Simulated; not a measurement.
**Magnetic state of GdGeRh from several starts**

Aim: find out whether GdGeRh carries moments, and which collinear order costs least.

Calculated with an electronic-structure code; PBEsol with U = 6 eV on Gd f; plane-wave spin-polarised DFT, collinear, default PAW files, self-consistent single point.

## (1) The structure

The structure is orthorhombic, space group Pnma (No. 62). The conventional cell has a = 7.030 Å, b = 4.354 Å, c = 7.484 Å, α = 90.00°, β = 90.00°, γ = 90.00°. Nearest to Gd lie 4 Rh at 3.00 to 3.11 Å and 5 Ge at 3.04 to 3.06 Å. Nearest to Ge lie 4 Rh at 2.54 to 2.64 Å and 5 Gd at 3.04 to 3.06 Å. Nearest to Rh lie 4 Ge at 2.54 to 2.64 Å and 4 Gd at 3.00 to 3.11 Å. Farther neighbours are not listed.

## (2) Start 1: ferro ++++

A self-consistent run from these starting moments shows which magnetic state they lead to.

All moments start parallel, the simplest order.

Contents of input.yaml:

```yaml
crystal:
  lattice:
    - [4.35392841, 0.0, 0.0]
    - [0.0, 7.4844926305, 0.0]
    - [0.0, 0.0, 7.0298558805]
  atoms:
    - { symbol: Gd, position: [0.0, 0.05629153, 0.49598461], spin: 7.0 }
    - { symbol: Gd, position: [0.0, 0.94370848, 0.99598461], spin: 7.0 }
    - { symbol: Gd, position: [0.5, 0.44369899, 0.50401828], spin: 7.0 }
    - { symbol: Gd, position: [0.5, 0.55630101, 0.00401828], spin: 7.0 }
    - { symbol: Ge, position: [0.0, 0.35282283, 0.7939836] }
    - { symbol: Ge, position: [0.0, 0.64717717, 0.2939836] }
    - { symbol: Ge, position: [0.5, 0.14716711, 0.20601681] }
    - { symbol: Ge, position: [0.5, 0.85283289, 0.70601681] }
    - { symbol: Rh, position: [0.0, 0.3198983, 0.1542733] }
    - { symbol: Rh, position: [0.0, 0.6801017, 0.6542733] }
    - { symbol: Rh, position: [0.5, 0.18009133, 0.84572269] }
    - { symbol: Rh, position: [0.5, 0.81990868, 0.34572269] }
magnetization:
  spin_polarized: true
kpoints:
  mp_grid: { grid: [8, 6, 6] }
hamiltonian:
  xc: pbesol
  hubbard: { sites: [{ species: Gd, l: f, u_eff: 6.0 }] }
scf:
  occupations: { method: fermi_dirac, width: 0.15 }
  lower_state_search: "off"
checkpoint:
  write: ground.run
  compress: false
  write_wavefunctions: false
  write_every: 100000
```

Started as:

```sh
dft run input.yaml --threads 8 --pin off --max-ram 16384MiB --backend cpu --events-out ev --progress --plain --runs-dir out
```

Numbers of over 12 decimals in the logs are rounded to 6 here.

The log of the run:

```text
Warning: the atoms were moved onto the symmetric positions of the space group found under crystal.symmetry.tolerance 1.0e-5 (fractional; no operation is sought that the atoms, as they stand in a round, miss by more than twice it, and no atom is moved by as much as it), and the run uses the moved positions. Before a round's move an operation carried an atom to 8.21e-5 Å from where it should land, the largest such dist [...]
Gd: projections on atomic orbitals take those of the free atom [Kr 4d10] 4f7 5s2 5p6 5d1 6s2, of charge +0.00 (hamiltonian.pseudopotentials.projection_atoms); the dataset's partial waves leave at most 2.5e-4 of an orbital's norm unspanned inside its sphere
Ge: projections on atomic orbitals take those of the free atom [Ar] 3d10 4s2 4p2, of charge +0.00 (hamiltonian.pseudopotentials.projection_atoms); the dataset's partial waves leave at most 1.2e-6 of an orbital's norm unspanned inside its sphere
Rh: projections on atomic orbitals take those of the free atom [Ar 3d10] 4s2 4p6 4d8 5s1, of charge +0.00 (hamiltonian.pseudopotentials.projection_atoms); the dataset's partial waves leave at most 8.9e-6 of an orbital's norm unspanned inside its sphere
band count auto-derived: 137, from the close of a first SCF at 135 (N_el = 196.0; filled up to band 98; 135 by the electrons, moments and atoms)
Engine: dft, aarch64-unknown-linux-gnu
Pseudopotentials: kind: paw
Pseudopotential: Gd, paw, valence charge 18, recommended cutoff 420 eV (normal), Gd.paw
Pseudopotential: Ge, paw, valence charge 14, recommended cutoff 420 eV (normal), Ge.paw
Pseudopotential: Rh, paw, valence charge 17, recommended cutoff 420 eV (normal), Rh.paw
Functional definition: PBEsol
  exchange = pbesol_x
  correlation = pbesol_c
Crystal: 12 atoms, lattice volume = 229.082 Å³
Basis set: ecut = 420 eV, 4513 PW (Γ)
Bands: 135, of which v1, the nominal top of the filled ones, is band 98 counted from 1 (97 counted from 0)
Symmetry: 8 space group operations
Space group: Pnma (ITA 62), of the structure as read, at distance tolerance 6.1e-5 Å
Magnetic group: BNS 62.441 (UNI 539), of the structure as read, at distance tolerance 6.1e-5 Å
k-points: 80 of 288
Non-local potential: Gd, projectors of the file, l = 0: 3, l = 1: 2, l = 2: 2, l = 3: 3
Non-local potential: Ge, projectors of the file, l = 0: 2, l = 1: 2, l = 2: 3, l = 3: 1
Non-local potential: Rh, projectors of the file, l = 0: 3, l = 1: 2, l = 2: 2, l = 3: 1
PAW form: soft (Blöchl's): semilocal exchange-correlation on the pseudo side does not see the compensation charge
PAW frozen core: Gd, regenerated for the run's functional, and the local potential with it (the file was generated under x = pbe(κ = 0.804, μ = 0.219515), c = pbe(β = 0.066725))
PAW frozen core: Ge, regenerated for the run's functional, and the local potential with it (the file was generated under x = pbe(κ = 0.804, μ = 0.219515), c = pbe(β = 0.066725))
PAW frozen core: Rh, regenerated for the run's functional, and the local potential with it (the file was generated under x = pbe(κ = 0.804, μ = 0.219515), c = pbe(β = 0.066725))
PAW one-centre angular grid: Gd, 590 points (default); XC on 64 Gauss nodes
PAW one-centre angular grid: Ge, 590 points (default); XC on 64 Gauss nodes
PAW one-centre angular grid: Rh, 590 points (default); XC on 64 Gauss nodes
Initial density: superposition of atomic densities (chi_scale 0.1, normalization cell, long waves kept (reshape's long-wave potential 0.00 eV rms))
Starting moments: Σ|m| = 28 μB on 4 of 12 sites
Initial wavefunctions: pseudopotential atomic-orbital guess
Functional: x = pbesol(κ = 0.804, μ = 0.123457), c = pbesol(β = 0.046)
SCF iter   1: F=—  HF=-79317.076113 eV  |F-HF|=—  |Δ(HF+E_count)|=         —  Δρ=2.52e-1 (↑2.52e-1 ↓1.81e-1)  dr2=6.59e2  dr2_m=2.66e1  M=23.768 μB ∫|m|=24.728 μB  β_m=0.30  ethr=3.10e-3  ⟨swp⟩=5.7  Hψ=70476  notcnv=0  defer=2
preconditioner: auto → Kerker (q_TF=auto, 2.658 Å⁻¹)  [metal: Δε(μ)=0.000 eV  Ē_g=14.762 eV  σ=0.150 eV  W_gap=0.00  n_scr=68 (ndim 8)  ℏωp=30.6 eV  f_vac=0.000  D(μ)=39.15/eV (n_scr^D=658)]
spin=Collinear: Kerker preconditioning applied to the charge; magnetization (m = ρ↑ − ρ↓) channel mixes plain (no charge-response kernel on spin).
SCF iter   2: F=—  HF=-79295.804342 eV  |F-HF|=—  |Δ(HF+E_count)|=    2.13e1  Δρ=2.15e-1 (↑1.10e-1 ↓2.15e-1)  dr2=2.60e1  dr2_m=5.41e1  M=29.340 μB ∫|m|=29.845 μB  β_m=1.00  ethr=3.10e-3  ⟨swp⟩=4.9  Hψ=62104  notcnv=0  defer=223
SCF iter   3: F=—  HF=-79276.447754 eV  |F-HF|=—  |Δ(HF+E_count)|=    1.94e1  Δρ=5.04e-2 (↑1.26e-2 ↓5.04e-2)  dr2=5.38e0  dr2_m=1.14e0  M=29.179 μB ∫|m|=29.845 μB  β_m=1.00  ethr=3.10e-3  ⟨swp⟩=5.1  Hψ=54978  notcnv=0  defer=1885
SCF iter   4: F=—  HF=-79282.675891 eV  |F-HF|=—  |Δ(HF+E_count)|=    6.23e0  Δρ=1.24e-2 (↑7.56e-3 ↓1.24e-2)  dr2=4.49e-1  dr2_m=8.19e-2  M=28.973 μB ∫|m|=29.612 μB  β_m=0.30  ethr=2.74e-3  ⟨swp⟩=4.0  Hψ=48772  notcnv=0  defer=941
Mixer restart at iter 4: flushing history
spin-set hold released at iteration 4 (site moments contracting): the magnetisation degrees of freedom join the quasi-Newton model from the next iteration; the mixer history was flushed
SCF iter   5: F=—  HF=-79287.519412 eV  |F-HF|=—  |Δ(HF+E_count)|=    4.84e0  Δρ=9.11e-3 (↑5.72e-3 ↓9.11e-3)  dr2=3.60e-1  dr2_m=1.80e-2  M=28.927 μB ∫|m|=29.538 μB  β_m=0.62  ethr=2.29e-4  ⟨swp⟩=2.6  Hψ=42973  notcnv=0  defer=881
SCF iter   6: F=—  HF=-79292.148576 eV  |F-HF|=—  |Δ(HF+E_count)|=    4.63e0  Δρ=4.00e-3 (↑3.70e-3 ↓4.00e-3)  dr2=1.94e-1  dr2_m=1.19e-3  M=28.800 μB ∫|m|=29.383 μB  β_m=0.55  ethr=1.84e-4  ⟨swp⟩=2.7  Hψ=42241  notcnv=0  defer=876
SCF iter   7: F=—  HF=-79292.112831 eV  |F-HF|=—  |Δ(HF+E_count)|=   3.57e-2  Δρ=1.91e-3 (↑1.91e-3 ↓1.29e-3)  dr2=2.57e-2  dr2_m=1.77e-3  M=28.792 μB ∫|m|=29.341 μB  β_m=0.72  ethr=9.87e-5  ⟨swp⟩=2.4  Hψ=32158  notcnv=0  defer=791
SCF iter   8: F=—  HF=-79292.106551 eV  |F-HF|=—  |Δ(HF+E_count)|=   6.28e-3  Δρ=7.47e-4 (↑7.47e-4 ↓6.96e-4)  dr2=6.35e-3  dr2_m=1.74e-4  M=28.785 μB ∫|m|=29.328 μB  β_m=0.82  ethr=1.31e-5  ⟨swp⟩=2.2  Hψ=34568  notcnv=0  defer=734
SCF iter   9: F=—  HF=-79292.105592 eV  |F-HF|=—  |Δ(HF+E_count)|=   9.60e-4  Δρ=3.94e-4 (↑3.94e-4 ↓2.71e-4)  dr2=8.75e-4  dr2_m=2.44e-5  M=28.785 μB ∫|m|=29.320 μB  β_m=0.79  ethr=3.24e-6  ⟨swp⟩=2.1  Hψ=35356  notcnv=0  defer=684
SCF iter  10: F=—  HF=-79292.105374 eV  |F-HF|=—  |Δ(HF+E_count)|=   2.17e-4  Δρ=1.02e-4 (↑8.77e-5 ↓1.02e-4)  dr2=1.27e-4  dr2_m=3.61e-7  M=28.783 μB ∫|m|=29.317 μB  β_m=0.89  ethr=4.46e-7  ⟨swp⟩=2.2  Hψ=37576  notcnv=0  defer=665
SCF iter  11: F=—  HF=-79292.105338 eV  |F-HF|=—  |Δ(HF+E_count)|=   3.65e-5  Δρ=3.27e-5 (↑3.00e-5 ↓3.27e-5)  dr2=1.83e-5  dr2_m=5.15e-8  M=28.783 μB ∫|m|=29.316 μB  β_m=0.89  ethr=6.50e-8  ⟨swp⟩=2.3  Hψ=34410  notcnv=0  defer=659
SCF iter  12: F=—  HF=-79292.105617 eV  |F-HF|=—  |Δ(HF+E_count)|=   2.79e-4  Δρ=1.39e-5 (↑1.38e-5 ↓1.39e-5)  dr2=2.60e-6  dr2_m=1.24e-8  M=28.783 μB ∫|m|=29.315 μB  β_m=0.74  ethr=9.36e-9  ⟨swp⟩=2.0  Hψ=34611  notcnv=0  defer=659
SCF iter  13: F=—  HF=-79292.105615 eV  |F-HF|=—  |Δ(HF+E_count)|=   1.86e-6  Δρ=5.79e-6 (↑4.10e-6 ↓5.79e-6)  dr2=3.58e-7  dr2_m=1.66e-8  M=28.783 μB ∫|m|=29.315 μB  β_m=0.87  ethr=1.33e-9  ⟨swp⟩=2.0  Hψ=34157  notcnv=0  defer=659
SCF iter  14: F=-79292.105615 eV  HF=-79292.105615 eV  |F-HF|=1.53e-8  |Δ(HF+E_count)|=   6.80e-8  Δρ=1.43e-6 (↑1.43e-6 ↓1.09e-6)  dr2=2.27e-8  dr2_m=6.68e-10  M=28.783 μB ∫|m|=29.315 μB  ethr=5.10e-11  ⟨swp⟩=11.0  Hψ=72621  notcnv=0
SCF 1, on 135 bands, converged in 14 iterations: F = -79292.105615 eV; the run's SCF on all bands comes behind
  greatest PAW one-centre occupation: 1.000 electrons in one spin orbital (limit 2), on the Rh atom at site 11 (counted from 0), in its partial waves of l = 0
The result of the SCF on 135 bands, without forces or a stress, told ahead of the SCF on all bands, whose result is the run's:
SCF converged after 14 iterations
Magnetization: 28.7827 μB (112.3914 up, 83.6086 down)
Absolute magnetization: 29.3106 μB (∫|ρ↑−ρ↓|, with the PAW one-centre terms)
Spin contamination: 0.2958 ħ² per cell (⟨S²⟩ above its minimum at these occupations)
Per-site moments (μB) at R_I (Å): [(7.082647, 1.236488), (7.082647, 1.236488), (7.082647, 1.236488), (7.082647, 1.236488), (-0.00810106, 1.049713), (-0.00810106, 1.049713), (-0.00810106, 1.049713), (-0.00810106, 1.049713), (-0.047682, 1.049713), (-0.047682, 1.049713), (-0.047682, 1.049713), (-0.047682, 1.049713)]
Free energy (F): -79292.105615 eV
Harris-Foulkes:  -79292.105615 eV  (|F-HF|=1.53e-8)
Internal energy: -79291.593220 eV  (E = F + TS)
E sigma→0 (E₀):  -79291.849418 eV
Entropy (-TS):   -0.512395 eV (-42.700 meV/atom)
Fermi energy:    15.994189 eV
--- Per-component energies (eV) ---
  E_band       = -847.286389
  E_kinetic    = 4377.218716
  E_local      = -23302.205741  (includes V_loc(G=0)·N_el)
  E_nonlocal   = 4262.832763
  E_hartree    = 9527.969911
  E_xc         = -2120.593459
  E_vxc        = -2395.747961  (∫ρ·V_xc dr)
  E_hubbard    = 0.353496  (on-site DFT+U / exact-exchange correction)
  E_vhub       = -83.540477  (the Hubbard potential's part of the band-sum identity)
  E_paw        = -47396.952953  (= ΣΔE_a)
  E_vpaw       = -2761.788445  (= ΣTr[D̂ρ^β])
  E_aug_tail   = 0.004515  (compensation charges beyond the density's cutoff)
  E_ewald      = -24647.641694
  E_core_change = 7.421227  (= ΣΔE_core)
  E_smearing   = -0.512395  (= −TS)
  E_closure    = 0.000000  (closes the sum)
  Σ components = -79292.105615   (vs F -79292.105615, Δ=0.00e0)
--- Band table (eV; the first three rows and the last of 160) ---
  k-point 0 ↑: bands = [... 94 lower, 12.8348, 13.0461, 13.2267, 13.3289, 13.4979, 13.6211, 13.8229, 13.8908, ... 33 higher]
  k-point 1 ↑: bands = [... 94 lower, 12.8577, 12.8913, 13.2884, 13.3879, 13.4044, 13.7683, 13.9319, 13.9604, ... 33 higher]
  k-point 2 ↑: bands = [... 94 lower, 12.7730, 12.8964, 13.1833, 13.2368, 13.6246, 13.9626, 14.0275, 14.0737, ... 33 higher]
  k-point 79 ↓: bands = [... 94 lower, 19.1702, 19.1702, 19.3950, 19.3950, 19.3950, 19.3950, 19.4404, 19.4404, ... 33 higher]
Bands: 137, of which v1, the nominal top of the filled ones, is band 98 counted from 1 (97 counted from 0)
Initial density: handed on by an earlier stage of this run
Starting moments: Σ|m| = 28 μB on 4 of 12 sites; this step starts from the density that it was given
iter 1 solved again at ethr=6.76e-8 eV; its pass at ethr=3.10e-3 eV (dr2=1.33e-4 eV) is discarded
SCF iter   1: F=—  HF=-79292.105332 eV  |F-HF|=—  |Δ(HF+E_count)|=         —  Δρ=1.48e-6 (↑1.48e-6 ↓1.13e-6)  dr2=2.42e-8  dr2_m=7.82e-10  M=28.783 μB ∫|m|=29.315 μB  β_m=0.30  ethr=6.76e-8  ⟨swp⟩=4.0  Hψ=146774  notcnv=0
eigensolver tolerance schedule: the retry pair's looser diagonalisation over-reported the residual by 5465.80 of it (diagonalisation noise at 0.14 of the residual, at the tolerance the schedule requests for it); recorded, not acted on — ethr = c·dr2/N_el stays at c = 1.0e-1
preconditioner: auto → Kerker (q_TF=auto, 2.658 Å⁻¹)  [metal: Δε(μ)=0.009 eV  Ē_g=15.768 eV  σ=0.150 eV  W_gap=0.01  n_scr=68 (ndim 8)  ℏωp=30.6 eV  f_vac=0.000  D(μ)=6.80/eV (n_scr^D=46)]
spin=Collinear: Kerker preconditioning applied to the charge; magnetization (m = ρ↑ − ρ↓) channel mixes plain (no charge-response kernel on spin).
SCF iter   2: F=—  HF=-79292.105615 eV  |F-HF|=—  |Δ(HF+E_count)|=   2.83e-4  Δρ=9.80e-7 (↑9.80e-7 ↓8.97e-7)  dr2=1.35e-8  dr2_m=2.16e-10  M=28.783 μB ∫|m|=29.315 μB  β_m=0.50  ethr=1.24e-11  ⟨swp⟩=8.0  Hψ=88549  notcnv=0
SCF iter   3: F=-79292.105615 eV  HF=-79292.105615 eV  |F-HF|=3.00e-9  |Δ(HF+E_count)|=  5.53e-10  Δρ=5.31e-7 (↑5.31e-7 ↓5.12e-7)  dr2=5.52e-9  dr2_m=1.63e-11  M=28.783 μB ∫|m|=29.315 μB  ethr=6.88e-12  ⟨swp⟩=1.0  Hψ=49690  notcnv=0
SCF 2 converged in 3 iterations: F = -79292.105615 eV  dr2 = 5.52e-9
SCF converged after 17 iterations (14 of them on 135 bands)
Magnetization: 28.7827 μB (112.3914 up, 83.6086 down)
Absolute magnetization: 29.3106 μB (∫|ρ↑−ρ↓|, with the PAW one-centre terms)
Spin contamination: 0.2958 ħ² per cell (⟨S²⟩ above its minimum at these occupations)
Per-site moments (μB) at R_I (Å): [(7.082646, 1.236488), (7.082646, 1.236488), (7.082646, 1.236488), (7.082646, 1.236488), (-0.00810091, 1.049713), (-0.00810091, 1.049713), (-0.00810091, 1.049713), (-0.00810091, 1.049713), (-0.047682, 1.049713), (-0.047682, 1.049713), (-0.047682, 1.049713), (-0.047682, 1.049713)]
Free energy (F): -79292.105615 eV
Harris-Foulkes:  -79292.105615 eV  (|F-HF|=3.00e-9)
Internal energy: -79291.593221 eV  (E = F + TS)
E sigma→0 (E₀):  -79291.849418 eV
Entropy (-TS):   -0.512394 eV (-42.700 meV/atom)
Fermi energy:    15.994189 eV
--- Per-component energies (eV) ---
  E_band       = -847.284321
  E_kinetic    = 4377.218936
  E_local      = -23302.206396  (includes V_loc(G=0)·N_el)
  E_nonlocal   = 4262.834280
  E_hartree    = 9527.970468
  E_xc         = -2120.593450
  E_vxc        = -2395.747963  (∫ρ·V_xc dr)
  E_hubbard    = 0.353493  (on-site DFT+U / exact-exchange correction)
  E_vhub       = -83.540487  (the Hubbard potential's part of the band-sum identity)
  E_paw        = -47396.954599  (= ΣΔE_a)
  E_vpaw       = -2761.789877  (= ΣTr[D̂ρ^β])
  E_aug_tail   = 0.004515  (compensation charges beyond the density's cutoff)
  E_ewald      = -24647.641694
  E_core_change = 7.421227  (= ΣΔE_core)
  E_smearing   = -0.512394  (= −TS)
  E_closure    = -0.000000  (closes the sum)
  Σ components = -79292.105615   (vs F -79292.105615, Δ=0.00e0)
--- Band table (eV; the first three rows and the last of 160) ---
  k-point 0 ↑: bands = [... 94 lower, 12.8348, 13.0461, 13.2267, 13.3289, 13.4979, 13.6211, 13.8229, 13.8908, ... 35 higher]
  k-point 1 ↑: bands = [... 94 lower, 12.8577, 12.8913, 13.2884, 13.3879, 13.4044, 13.7683, 13.9319, 13.9604, ... 35 higher]
  k-point 2 ↑: bands = [... 94 lower, 12.7730, 12.8964, 13.1833, 13.2368, 13.6246, 13.9626, 14.0275, 14.0737, ... 35 higher]
  k-point 79 ↓: bands = [... 94 lower, 19.1702, 19.1702, 19.3950, 19.3950, 19.3950, 19.3950, 19.4404, 19.4404, ... 35 higher]
Occupation matrices written to <dir>
```

It took 3.5 min on 8 threads of Arm Neoverse N1, shared host; peak memory 4.6 GiB; 28 min of CPU time.

Site moment by atom:

| atom | site moment (μB) |
| --- | --- |
| Gd1 | 7.08 |
| Gd2 | 7.08 |
| Gd3 | 7.08 |
| Gd4 | 7.08 |
| Ge5 | -0.01 |
| Ge6 | -0.01 |
| Ge7 | -0.01 |
| Ge8 | -0.01 |
| Rh9 | -0.05 |
| Rh10 | -0.05 |
| Rh11 | -0.05 |
| Rh12 | -0.05 |

The run ends ferromagnetic, with moments up to 7.08 μB.

## (3) Run 2 (antiferro +−+−)

Opposed moments come next; the k mesh has the same density, so that energies compare.

Edit input.yaml of step 2 so:

```diff
@@ -7,5 +7,5 @@
     - { symbol: Gd, position: [0.0, 0.05629153, 0.49598461], spin: 7.0 }
-    - { symbol: Gd, position: [0.0, 0.94370848, 0.99598461], spin: 7.0 }
+    - { symbol: Gd, position: [0.0, 0.94370848, 0.99598461], spin: -7.0 }
     - { symbol: Gd, position: [0.5, 0.44369899, 0.50401828], spin: 7.0 }
-    - { symbol: Gd, position: [0.5, 0.55630101, 0.00401828], spin: 7.0 }
+    - { symbol: Gd, position: [0.5, 0.55630101, 0.00401828], spin: -7.0 }
     - { symbol: Ge, position: [0.0, 0.35282283, 0.7939836] }
```

The log of the run:

```text
[...]
Crystal: 12 atoms, lattice volume = 229.082 Å³
Basis set: ecut = 420 eV, 4513 PW (Γ)
Bands: 135, of which v1, the nominal top of the filled ones, is band 98 counted from 1 (97 counted from 0)
Symmetry: 4 space group operations
[...]
k-points: 100 of 288
[...]
Starting moments: Σ|m| = 28 μB on 4 of 12 sites
Starting magnetic order: altermagnet, d-wave, planar spin-momentum locking; spin-degenerate planes through Γ normal to [0 0 1], [0 1 0] of the run's lattice
[...]
SCF iter   1: F=—  HF=-79317.473872 eV  |F-HF|=—  |Δ(HF+E_count)|=         —  Δρ=2.19e-1 (↑2.19e-1 ↓2.19e-1)  dr2=6.57e2  dr2_m=2.72e1  M=-0.000 μB ∫|m|=24.715 μB  β_m=0.30  ethr=3.10e-3  ⟨swp⟩=5.7  Hψ=91407  notcnv=0  defer=32
[...]
SCF iter  15: F=-79292.102415 eV  HF=-79292.102415 eV  |F-HF|=1.15e-8  |Δ(HF+E_count)|=   9.19e-8  Δρ=1.49e-6 (↑1.49e-6 ↓1.48e-6)  dr2=2.60e-8  dr2_m=9.68e-10  M=0.000 μB ∫|m|=29.140 μB  ethr=5.10e-11  ⟨swp⟩=10.2  Hψ=93527  notcnv=0
SCF 1, on 135 bands, converged in 15 iterations: F = -79292.102415 eV; the run's SCF on all bands comes behind
[...]
SCF converged after 15 iterations
Magnetization: 0.0000 μB (98.0000 up, 98.0000 down)
Absolute magnetization: 29.1368 μB (∫|ρ↑−ρ↓|, with the PAW one-centre terms)
[...]
Per-site moments (μB) at R_I (Å): [(7.076909, 1.236488), (-7.076909, 1.236488), (7.076909, 1.236488), (-7.076909, 1.236488), (-0.00176244, 1.049713), (0.00176245, 1.049713), (-0.00176244, 1.049713), (0.00176245, 1.049713), (-0.00320697, 1.049713), (0.00320702, 1.049713), (-0.00320697, 1.049713), (0.00320702, 1.049713)]
Free energy (F): -79292.102415 eV
[...]
Internal energy: -79291.593029 eV  (E = F + TS)
E sigma→0 (E₀):  -79291.847722 eV
Entropy (-TS):   -0.509386 eV (-42.449 meV/atom)
Fermi energy:    15.989574 eV
[...]
--- Band table (eV; the first three rows and the last of 200) ---
  k-point 0 ↑: bands = [... 94 lower, 15.5093, 15.5632, 15.7005, 16.0780, 16.0992, 16.6538, 17.0841, 17.2327, ... 33 higher]
  k-point 1 ↑: bands = [... 94 lower, 15.3425, 15.4956, 15.7137, 16.1419, 16.3202, 16.6523, 17.1393, 17.2266, ... 33 higher]
  k-point 2 ↑: bands = [... 94 lower, 15.1706, 15.3195, 16.0862, 16.2857, 16.6795, 16.6983, 17.1388, 17.3948, ... 33 higher]
  k-point 99 ↓: bands = [... 94 lower, 15.3935, 15.3935, 15.4973, 15.4973, 16.2918, 16.2918, 16.4205, 16.4205, ... 33 higher]
Bands: 137, of which v1, the nominal top of the filled ones, is band 98 counted from 1 (97 counted from 0)
[...]
SCF iter   3: F=-79292.102415 eV  HF=-79292.102415 eV  |F-HF|=4.51e-9  |Δ(HF+E_count)|=  9.60e-10  Δρ=6.95e-7 (↑6.95e-7 ↓6.91e-7)  dr2=8.04e-9  dr2_m=8.25e-11  M=0.000 μB ∫|m|=29.140 μB  ethr=6.88e-12  ⟨swp⟩=1.0  Hψ=72487  notcnv=0
SCF 2 converged in 3 iterations: F = -79292.102415 eV  dr2 = 8.04e-9
SCF converged after 18 iterations (15 of them on 135 bands)
Magnetization: 0.0000 μB (98.0000 up, 98.0000 down)
Absolute magnetization: 29.1368 μB (∫|ρ↑−ρ↓|, with the PAW one-centre terms)
[...]
Per-site moments (μB) at R_I (Å): [(7.076909, 1.236488), (-7.076909, 1.236488), (7.076909, 1.236488), (-7.076909, 1.236488), (-0.00176233, 1.049713), (0.00176233, 1.049713), (-0.00176233, 1.049713), (0.00176233, 1.049713), (-0.00320687, 1.049713), (0.0032069, 1.049713), (-0.00320687, 1.049713), (0.0032069, 1.049713)]
Free energy (F): -79292.102415 eV
[...]
Internal energy: -79291.593029 eV  (E = F + TS)
E sigma→0 (E₀):  -79291.847722 eV
Entropy (-TS):   -0.509386 eV (-42.449 meV/atom)
Fermi energy:    15.989573 eV
[...]
--- Band table (eV; the first three rows and the last of 200) ---
  k-point 0 ↑: bands = [... 94 lower, 15.5092, 15.5632, 15.7005, 16.0780, 16.0992, 16.6538, 17.0841, 17.2327, ... 35 higher]
  k-point 1 ↑: bands = [... 94 lower, 15.3425, 15.4956, 15.7137, 16.1419, 16.3202, 16.6523, 17.1393, 17.2266, ... 35 higher]
  k-point 2 ↑: bands = [... 94 lower, 15.1706, 15.3195, 16.0862, 16.2857, 16.6795, 16.6983, 17.1388, 17.3948, ... 35 higher]
  k-point 99 ↓: bands = [... 94 lower, 15.3935, 15.3935, 15.4973, 15.4973, 16.2918, 16.2918, 16.4205, 16.4205, ... 35 higher]
Occupation matrices written to <dir>
```

The job ended after 4.8 min (8 threads; peak memory 5.5 GiB; 37 min of CPU time).

Site moment by atom:

```
atom  site moment (μB)
 Gd1              7.08
 Gd2             -7.08
 Gd3              7.08
 Gd4             -7.08
 Ge5              0.00
 Ge6              0.00
 Ge7              0.00
 Ge8              0.00
 Rh9              0.00
Rh10              0.00
Rh11              0.00
Rh12              0.00
```

The run ends antiferromagnetic, with moments up to 7.08 μB, 0.267 meV an atom above the first run in free energy.

(Part 1 of 2 ends here.)

[Logs and program files are shortened in this print: banners, set-up blocks, solver, clock and traceback lines can be left out without a mark of their own.]

[Logs are printed without paths, hosts, clocks, repeated set-up lines and the standing remarks that a program may print on its own settings, such as how far it seeks lower states.]

[Hosts, paths, dates, database ids (printed as entryN), source tags and the programs' standing remarks are cut or masked in the printed files.]

[Where a cell is said to come from a database of computed structures, the database is the Materials Project.]
